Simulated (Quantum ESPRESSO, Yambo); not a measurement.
# Excitons of TePb (Fm-3m): kernels and approximations, part 2 of 4

How far does the k mesh set the exciton binding of TePb (Fm-3m)?

Quantum ESPRESSO 7.5 and Yambo 5.3.0; PBE and many-body steps on it, plane waves. Known limits of the many-body steps: not at the basis limit; model gap, bands may invert with spin-orbit coupling; mesh may overstate the screening; no spin-orbit coupling; coarse k mesh; bindings not settled in the k mesh.

So far. Step 4 (Screening and self-energy, 4×4×4 mesh, 122 bands …): The gap on the mesh goes from 0.74 eV to 0.87 eV, a correction of +0.13 eV. Step 5 (Empty states on the mesh, 4×4×4 mesh, 38 bands): On this mesh the gap is 0.738 eV.

## (7) Excitons

Light makes an electron and a hole together. The Bethe-Salpeter equation adds their screened attraction and their exchange, in a window of bands around the gap.

This step: Bethe-Salpeter equation on PBE with a scissors shift, plane waves, norm-conserving pseudopotentials.

File bse3.in:

```
optics
bss
bse
em1s
dipoles
rim_cut
RandQpts= 1000000
RandGvec= 1 RL
Chimod= "HARTREE"
BSKmod= "SEX"
BSEmod= "resonant"
BSSmod= "d"
BSENGexx= 20 Ry
BSENGBlk= 4 Ry
% BSEQptR
 1 | 1 |
%
% BSEBands
 21 | 29 |
%
% BEnRange
 0 | 3 | eV
%
% BDmRange
 0.1 | 0.1 | eV
%
BEnSteps= 61
% BLongDir
 1 | 0 | 0 |
%
% BndsRnXs
 14 | 38 |
%
NGsBlkXs= 4 Ry
% LongDrXs
 1 | 1 | 1 |
%
% KfnQP_E
 0.13 | 1.0 | 1.0 |
%
WRbsWF
FFTGvecs= 40 Ry
```

On the command line:

```bash
$ OMP_NUM_THREADS=1 mpirun -n 8 yambo -F bse3.in -J bse3 -C bse3 > bse3.log
```

Log:

```text
 Yambo, version 5.3.0

 [02] CORE Variables Setup
 =========================

  [... cell, symmetries and grids as in the set-up ...]

  [02.05] Energies & Occupations
  ==============================

  [X] === General ===
  [X] Electronic Temperature                        :  0.000000  0.000000 [eV K]
  [X] Bosonic    Temperature                        :  0.000000  0.000000 [eV K]
  [X] Finite Temperature mode                       : no
  [X] El. density                                   :  0.68189E+24 [cm-3]
  [X] Fermi Level                                   :  10.58492 [eV]

  [X] === Gaps and Widths ===
  [X] Conduction Band Min                           :  0.737770 [eV]
  [X] Valence Band Max                              :  0.000000 [eV]
  [X] Filled Bands                                  :  23
  [X] Empty Bands                                   :   24   38
  [X] Direct Gap                                    :  0.737770 [eV]
  [X] Direct Gap localized at k                     :  3
  [X] Indirect Gap                                  :  0.737770 [eV]
  [X] Indirect Gap between kpts                     :  3  3
  [X] Last valence band width                       :  2.797112 [eV]
  [X] 1st conduction band width                     :  3.341498 [eV]

 [03] Transferred momenta grid and indexing
 ==========================================

 [BZ sampling] Q-grid is User defined and/or read from the database

 IBZ Q-points                                      :   8
 BZ  Q-points                                      :   64

 K/Q-points units:
 rlu = crystal or reduced units; cc = cartesian coordinates; iku = interal k-units

 Q [1]          [rlu]:  0.000000  0.000000  0.000000
 Q [2]          [rlu]:  0.12654E-17  0.12654E-17  0.25000
 Q [3]          [rlu]: -0.25308E-17 -0.25308E-17 -0.50000
 Q [4]          [rlu]:  0.72382E-17  0.25000      0.25000
 Q [5]          [rlu]:  0.11223E-16  0.25000      0.50000
 Q [6]          [rlu]: -0.25308E-17  0.25000     -0.25000
 Q [7]          [rlu]: -0.14476E-16 -0.50000     -0.50000
 Q [8]          [rlu]:  0.250000 -0.500000 -0.250000

  [03.01] X + BSE indexes
  =======================

   [03.01.01] Sigma indexes
   ========================

 [04] Coloumb potential Random Integration (RIM)
 ===============================================

  [04.01] RIM initialization
  ==========================

  * Diagonal components only detected *

  8 x (sBL volume)        :  0.068110 [a.u.]
  sBZ random points       :  1000000
  Points outside the sBZ  :   7968281
  RL volume               :  0.544882 [a.u.]
  Integrated volume       :  0.547051 [a.u.]

  [04.02] RIM integrals
  =====================

  Gamma point sphere radius             :  0.074078 [a.u.]
  Points outside the sphere             :   800476
  [Int_sBZ(q=0) 1/q^2]*(Vol_sBZ)^(-1/3) =:  7.776341
                                 should be <:  7.795600

  Summary of Coulomb integrals for non-metallic bands |Q|[au] RIM/Bare

  Q [1] 0.100000E-4 0.997530 * Q [2] 0.222800 1.068455
  Q [4] 0.257267 1.068048 * Q [6] 0.363830 1.030576
  Q [5] 0.426629 1.023062 * Q [3] 0.445599 1.020719
  Q [7] 0.514534 1.016898 * Q [8] 0.575266 1.013869

 [WARNING] [BS] User bands 21-29 break level degeneracy

 [05] External/Internal QP corrections
 =====================================

 [QP_apply] Action to be applied: USER defined scissor

  [05.01]  QP corrections report
  ==============================

  [K+QP] === General ===
  [K+QP] Electronic Temperature                     :  0.000000  0.000000 [eV K]
  [K+QP] Bosonic    Temperature                     :  0.000000  0.000000 [eV K]
  [K+QP] Finite Temperature mode                    : no
  [K+QP] El. density                                :  0.68189E+24 [cm-3]
  [K+QP] Fermi Level                                :  0.000000 [eV]

  [K+QP] === Gaps and Widths ===
  [K+QP] Conduction Band Min                        :  0.867770 [eV]
  [K+QP] Valence Band Max                           :  0.000000 [eV]
[...]
[coarse-grid] Minimum Bare Gap        [ev]:  0.737770
  [coarse-grid] Minimum Gap Correction  [ev]:  0.130000

  Eqp @ K [1]
  -158.8776 -139.6408 -108.9006 -108.9006 -108.9006  -81.3263  -81.3263  -81.3263
  -36.16511 -36.16511 -36.16002 -36.16002 -36.16002 -16.72790 -16.72790 -16.71958
  -16.71958 -16.71958 -12.02016  -5.60319  -1.34558  -1.34558  -1.34558   4.20927
   4.209268  4.209268  5.955399  5.955402  5.955405  7.500801  7.733668  8.189421
    8.18942  18.34626  18.34626  18.34627  19.62210  19.62213
  Eqp @ K [2]
  -158.8776 -139.6408 -108.9006 -108.9006 -108.9006  -81.3263  -81.3263  -81.3263
  -36.16459 -36.16459 -36.15949 -36.15948 -36.15948 -16.73549 -16.73549 -16.71839
[...]
11.03243  14.56952  14.56953  15.15073  18.95165  19.98053
  Eqp @ K [3]
[...]
15.07756  15.07758  16.22505  16.48893  16.48894  16.79411
  Eqp @ K [4]
[...]
14.23665  14.68276  15.03878  15.03880  15.27674  19.50882
  Eqp @ K [5]
[...]
13.02376  14.21562  15.45172  15.68641  16.11487  16.91672
  [... 2 further k-points ...]
  Eqp @ K [8]
[...]
-36.16480 -36.16456 -36.15927 -36.15927 -36.15884 -16.77234 -16.73026 -16.71227
  -16.71227 -16.69393 -10.18344  -7.98314  -3.78125  -3.78125  -0.35870   1.80496
    5.36054   5.36054   6.98456   6.98456  11.31792  11.32343  11.98177  12.05268
   12.05268  14.57322  15.82869  16.82905  16.84009  16.84011

 [06] Dipoles
 ============

  [06.01] Setup: observables and procedures
  =========================================

  [WARNING] [x,Vnl] slows the Dipoles computation. To neglect it rename the ns.kb_pp file

  [WARNING] [r,Vnl^pseudo] included in position and velocity dipoles.

  [WARNING] In case H contains other non local terms, these are neglected

 [07] Static Dielectric Matrix
 =============================

 [SLK-Inversion]  Pools        :  2
 [SLK-Inversion]  BLACS grid   :  2  2

 [WR./bse3//ndb.em1s]------------------------------------------------------------
  Brillouin Zone Q/K grids (IBZ/BZ)                :    8   64    8   64
  RL vectors                                       :  1989 [WF]
  Coulomb cutoff potential                         : none
  Electronic Temperature                           :  0.000000 [K]
  Bosonic    Temperature                           :  0.000000 [K]
  Static diel. fun.  energies                      : Perdew, Burke & Ernzerhof(X)+Perdew, Burke & Ernzerhof(C)
  wavefunctions                                    : Perdew, Burke & Ernzerhof(X)+Perdew, Burke & Ernzerhof(C)
  Global Gauge                                     : length
  X matrix size                                    :   65
  X band range                                     :   14   38
  X e/h energy range                               : -1.000000 -1.000000 [eV]
  X Time ordering                                  : T
  X Hxc Kernel                                     : HARTREE
  X Drude frequency                                :  0.000000  0.000000
  X poles                                          :  100.0000 [o/o]
  RL vectors in the sum                            :  1989
  [r,Vnl] included                                 : yes
  Field direction                                  :  0.577350E-5  0.577350E-5  0.577350E-5
  BZ energy Double Grid                            : no
  BZ energy DbGd points                            : 0
  BZ Q point size factor                           : -1.000000
  X Optical Averaged directions                    : none

 [08] Bethe Salpeter Equation driver
 ===================================

  [08.01] Bethe Salpeter Equation @q1
  ===================================

   [08.01.01] Transition pre-analysis @q1
   ======================================

   [08.01.02] Transition Groups build-up @q1
   =========================================

   [BSK] Transition groups (total):   32
   [BSK] Size (resonant):  1152
   [BSK]         (total):  1152
   [BSK] N. of matrices :  1

   [08.01.03] Loading Dipoles @q1
   ==============================

   [08.01.04] Independent Particles properties @q1
   ===============================================

   ==========================================================

   [BSE] Exchange components :   725
   [BSE] Correlation components :   65  283

    [08.01.05.01] Screened interaction header I/O
    =============================================

    [08.01.05.02] Main kernel loop
    ==============================

    [08.01.05.03] Wave-Function Phases
    ==================================

    [BSE] WF phases found       :  46.15162 [o/o]

   [08.01.06] BSE solver(s) @q1
   ============================

   [SLK-Digonalization]  Pools        :  2
   [SLK-Digonalization]  BLACS grid   :  2  2

   [08.01.07] Diago Solver @q1
   ===========================

 [11] Game Over & Game summary
```

Numbers from this step:

* transitions in the window: 1152
* direct gap of the transition levels: 0.8678 eV
* lowest state: 0.8325 eV
* first strong exciton (over a fiftieth of the strongest listed): 0.8343 eV
* binding of the lowest state below the direct gap: 0.03524 eV
* Coulomb term of one mesh cell: 0.06649 eV

The binding is 0.53 times the screened Coulomb term of one mesh cell (0.07 eV), so it is not shown settled.

The lowest state lies at 0.833 eV, 0.035 eV under the direct gap.

Lines within 3 meV are set at the lowest of them, and the highest group, which the list may cut short, is left out. Exciton lines, with heights relative to the strongest:

```
position (eV)  lines merged  strength, relative
        0.833             4                  17
        1.342             3                 100
        1.357             3                 0.0
        1.365             2                 0.0
        1.690             3                  56
        1.709             3                 0.0
        1.713             2                 0.0
        2.097             3                  61
```

Field along x; broadening 0.1 eV; transition window only. Limits: finite bands, cutoff and mesh; mesh may overstate the screening; no spin-orbit coupling; exciton not shown settled in the k mesh. The ε₂ by photon energy; read off at these points:

```
photon energy (eV)   BSE  no electron-hole interaction
              0.00  1.31                          1.08
              0.10  1.53                          1.25
              0.15  1.66                          1.34
              0.25  2.00                          1.59
              0.30  2.22                          1.74
              0.40  2.81                          2.15
              0.50  3.77                          2.78
              0.55  4.51                          3.24
              0.65  7.22                          4.82
              0.75  14.5                          8.74
              0.80  20.6                          12.7
              0.90  19.1                          16.9
              0.95  15.8                          13.7
              1.05  16.4                          11.6
              1.15  27.0                          15.9
              1.20  39.4                          21.2
              1.30  94.7                          47.2
              1.35   111                          74.3
              1.40  87.4                          96.6
              1.45  59.9                          83.4
              1.55  42.8                          41.5
              1.60  49.8                          36.0
              1.70  71.1                          49.3
              1.80  40.0                          50.9
              1.85  31.9                          36.9
              1.95  34.3                          26.1
              2.05  65.3                          35.8
              2.10  78.8                          50.7
              2.20  58.5                          70.1
              2.25  53.5                          66.4
              2.35  34.9                          51.9
              2.45  30.8                          42.6
              2.50  27.8                          45.6
              2.60  16.2                          34.5
              2.70  14.1                          20.0
              2.75  16.7                          18.9
              2.85  20.7                          27.3
              2.90  17.5                          30.8
              3.00  13.0                          23.9
```

The program warns that the window of bands cuts a degenerate level, which breaks the symmetry of states and spectrum.

## (8) Triplet (no exchange term)

bse4.in, as its differences from bse3.in of step 7:

```diff
@@ -12,3 +12,3 @@
 BSSmod= "d"
-BSENGexx= 20 Ry
+BSENGexx= 1 RL
 BSENGBlk= 4 Ry
```

On the command line:

```bash
$ OMP_NUM_THREADS=1 mpirun -n 8 yambo -F bse4.in -J bse4,bse3_W -C bse4 > bse4.log
```

Log:

```text
 Yambo, version 5.3.0

 [02] CORE Variables Setup
 =========================

  [... cell, symmetries and grids as in the set-up ...]

  [02.05] Energies & Occupations
  ==============================

  [X] === General ===
  [X] Electronic Temperature                        :  0.000000  0.000000 [eV K]
  [X] Bosonic    Temperature                        :  0.000000  0.000000 [eV K]
  [X] Finite Temperature mode                       : no
  [X] El. density                                   :  0.68189E+24 [cm-3]
  [X] Fermi Level                                   :  10.58492 [eV]

  [X] === Gaps and Widths ===
  [X] Conduction Band Min                           :  0.737770 [eV]
  [X] Valence Band Max                              :  0.000000 [eV]
  [X] Filled Bands                                  :  23
  [X] Empty Bands                                   :   24   38
  [X] Direct Gap                                    :  0.737770 [eV]
  [X] Direct Gap localized at k                     :  3
  [X] Indirect Gap                                  :  0.737770 [eV]
  [X] Indirect Gap between kpts                     :  3  3
  [X] Last valence band width                       :  2.797112 [eV]
  [X] 1st conduction band width                     :  3.341498 [eV]

 [03] Transferred momenta grid and indexing
 ==========================================

 IBZ Q-points                                      :   8
 BZ  Q-points                                      :   64

 K/Q-points units:
 rlu = crystal or reduced units; cc = cartesian coordinates; iku = interal k-units

 Q [1]          [rlu]:  0.000000  0.000000  0.000000
 Q [2]          [rlu]:  0.12654E-17  0.12654E-17  0.25000
 Q [3]          [rlu]: -0.25308E-17 -0.25308E-17 -0.50000
[...]
[K+QP] Indirect Gap between kpts                  :  3  3
  [K+QP] Last valence band width                    :  2.797112 [eV]
  [K+QP] 1st conduction band width                  :  3.341498 [eV]

  [coarse-grid] Minimum Bare Gap        [ev]:  0.737770
  [coarse-grid] Minimum Gap Correction  [ev]:  0.130000

  Eqp @ K [1]
  -158.8776 -139.6408 -108.9006 -108.9006 -108.9006  -81.3263  -81.3263  -81.3263
  -36.16511 -36.16511 -36.16002 -36.16002 -36.16002 -16.72790 -16.72790 -16.71958
  -16.71958 -16.71958 -12.02016  -5.60319  -1.34558  -1.34558  -1.34558   4.20927
[...]
8.18942  18.34626  18.34626  18.34627  19.62210  19.62213
  Eqp @ K [2]
[...]
11.03243  14.56952  14.56953  15.15073  18.95165  19.98053
  Eqp @ K [3]
[...]
15.07756  15.07758  16.22505  16.48893  16.48894  16.79411
  Eqp @ K [4]
[...]
14.23665  14.68276  15.03878  15.03880  15.27674  19.50882
  Eqp @ K [5]
[...]
13.02376  14.21562  15.45172  15.68641  16.11487  16.91672
  [... 2 further k-points ...]
  Eqp @ K [8]
[...]
-16.71227 -16.69393 -10.18344  -7.98314  -3.78125  -3.78125  -0.35870   1.80496
    5.36054   5.36054   6.98456   6.98456  11.31792  11.32343  11.98177  12.05268
   12.05268  14.57322  15.82869  16.82905  16.84009  16.84011

 [06] Dipoles
 ============

  [06.01] Setup: observables and procedures
  =========================================

  [WARNING] [r,Vnl^pseudo] included in position and velocity dipoles.

  [WARNING] In case H contains other non local terms, these are neglected

 [07] Static Dielectric Matrix
 =============================

    [08.01.05.02] Main kernel loop
    ==============================

    [08.01.05.03] Wave-Function Phases
    ==================================

    [BSE] WF phases found       :  46.15162 [o/o]

   [08.01.06] BSE solver(s) @q1
   ============================

   [SLK-Digonalization]  Pools        :  2
   [SLK-Digonalization]  BLACS grid   :  2  2

   [08.01.07] Diago Solver @q1
   ===========================

 [11] Game Over & Game summary
```

The lowest triplet lies at 0.806 eV; without spin-orbit coupling triplets are dark, so no spectrum is read.

The program warns that the window of bands cuts a degenerate level, which breaks the symmetry of states and spectrum.

## (9) Empty states on the mesh, 6×6×6 mesh, 38 bands

This step: Quantum ESPRESSO 7.5; DFT, PBE, plane waves, norm-conserving pseudopotentials.

File pw.in:

```
&control
  calculation = 'nscf'
  prefix = 'x'
  outdir = 'o'
  pseudo_dir = 'pseudo'
/
&system
  ibrav = 0
  nat = 2
  ntyp = 2
  ecutwfc = 88.0
  nbnd = 38
  force_symmorphic = .true.
/
&electrons
  conv_thr = 1e-9
  electron_maxstep = 80
  diago_full_acc = .true.
  diago_thr_init = 5e-6
/
ATOMIC_SPECIES
  Te 127.6 Te.upf
  Pb 207.2 Pb.upf
CELL_PARAMETERS angstrom
  -0.0000000000 3.2310000000 3.2310000000
  3.2310000000 0.0000000000 3.2310000000
  3.2310000000 3.2310000000 0.0000000000
ATOMIC_POSITIONS crystal
  Te 0.5000000000 0.5000000000 0.5000000000
  Pb 0.0000000000 0.0000000000 0.0000000000
K_POINTS automatic
  6 6 6 0 0 0
```

On the command line:

```bash
$ OMP_NUM_THREADS=1 mpirun -n 8 pw.x -nk 4 -in pw.in > pw.out
```

Log:

```text
[banner, memory and clock lines left out]
Program PWSCF v.7.5 starts

     Atomic positions and unit cell read from directory:
     o/x.save/

     Message from routine setup:
     using ibrav=0 with symmetry is DISCOURAGED, use correct ibrav instead

     bravais-lattice index     =            0
     lattice parameter (alat)  =       8.6348  a.u.
     unit-cell volume          =     455.2369 (a.u.)^3
     number of atoms/cell      =            2
     number of atomic types    =            2
     number of electrons       =        46.00
[...]
20.0355  26.6395  26.6395  27.2154  29.0713  30.0303

          k = 0.2357 0.2357-0.2357 (  6345 PWs)   bands (ev):

  -148.2927-129.0559 -98.3157 -98.3157 -98.3157 -70.7414 -70.7414 -70.7414
[...]
-6.1220  -6.1220  -0.5547   2.8601   9.5241   9.5241  10.2056  12.0489
    12.4407  12.4407  17.2070  18.2944  18.2944  21.6089  22.6325  22.6325
    23.1071  23.6192  23.6192  25.0698  29.7068  29.7071

          k =-0.3536-0.3536 0.3536 (  6322 PWs)   bands (ev):

     [... further k-points ...]

     highest occupied, lowest unoccupied level (ev):    10.5849   11.3227

     XML data file, pseudopotentials, collected wavefunctions
```

Elapsed: 4.8 s, on 8 MPI ranks; peak memory 0.47 GiB.

This step gave:

```yaml
gap: 0.7378 eV
k_of_the_valence_top: 0, 0, -0.5
k_of_the_conduction_bottom: 0, 0, -0.5
least_direct_gap: 0.7378 eV
k_points_computed: 16
lowest_point_of_the_top_converged_band_above_the_valence_top: 15.70 eV
```

On this mesh the gap is 0.738 eV.

## (10) Conversion and set-up

This step: Yambo 5.3.0; conversion and set-up on PBE, plane waves, norm-conserving pseudopotentials.

On the command line:

```bash
$ (cd o/x.save; p2y > p2y.log; mv SAVE ../..); yambo > setup.log
```

Log:

```text
 Yambo, version 5.3.0

 [02] CORE Variables Setup
 =========================

  [02.01] Unit cells
  ==================

  Cell kind             :  FCC
  Atoms in the cell     :  Te  Pb
  number of Te atoms    :  1
  number of Pb atoms    :  1

  List of atomic masses
  Mass of Te    :  127.6000
  Mass of Pb    :  207.2000

  List of atomic coordinates    : [cc]
  Te1       :  6.105705  6.105705  6.105705  order 1
  Pb1       :  0.000000  0.000000  0.000000  order 2

  Alat factors          :  6.105705  6.105705  6.105705 [a.u.]
  Direct lattice volume :  455.2369 [a.u.]
[...]
Q [ 1]         [rlu]:  0.000000  0.000000  0.000000
 Q [ 2]         [rlu]: -0.43050E-17 -0.43050E-17  0.16667
 Q [ 3]         [rlu]: -0.86100E-17 -0.86100E-17  0.33333
[...]
Q [ 8]         [rlu]: -0.25308E-17  0.16667     -0.33333
 Q [ 9]         [rlu]:  0.86100E-17  0.16667     -0.16667
 Q [10]         [rlu]:  0.96509E-17  0.33333      0.33333
     [... 4 further rows ...]
 Q [15]         [rlu]:  0.166667  0.333333 -0.333333
 Q [16]         [rlu]:  0.166667 -0.500000 -0.333333

  [03.01] X indexes
  =================

   [03.01.01] Sigma indexes
   ========================

 [06] Game Over & Game summary
```

(Part 2 of 4 ends here.)

[Paths, hosts, dates, memory and timing lines, banners, echoed tables and standing remarks are left out of the program output.]

[Logs are printed without paths, hosts, clocks, repeated set-up lines and the standing remarks that a program may print on its own settings, such as how far it seeks lower states.]

[Runs of the session that timed out or met a known fault of the program may be left out.]

[Hosts, paths, dates, database ids (printed as entryN), source tags and the programs' standing remarks are cut or masked in the printed files.]
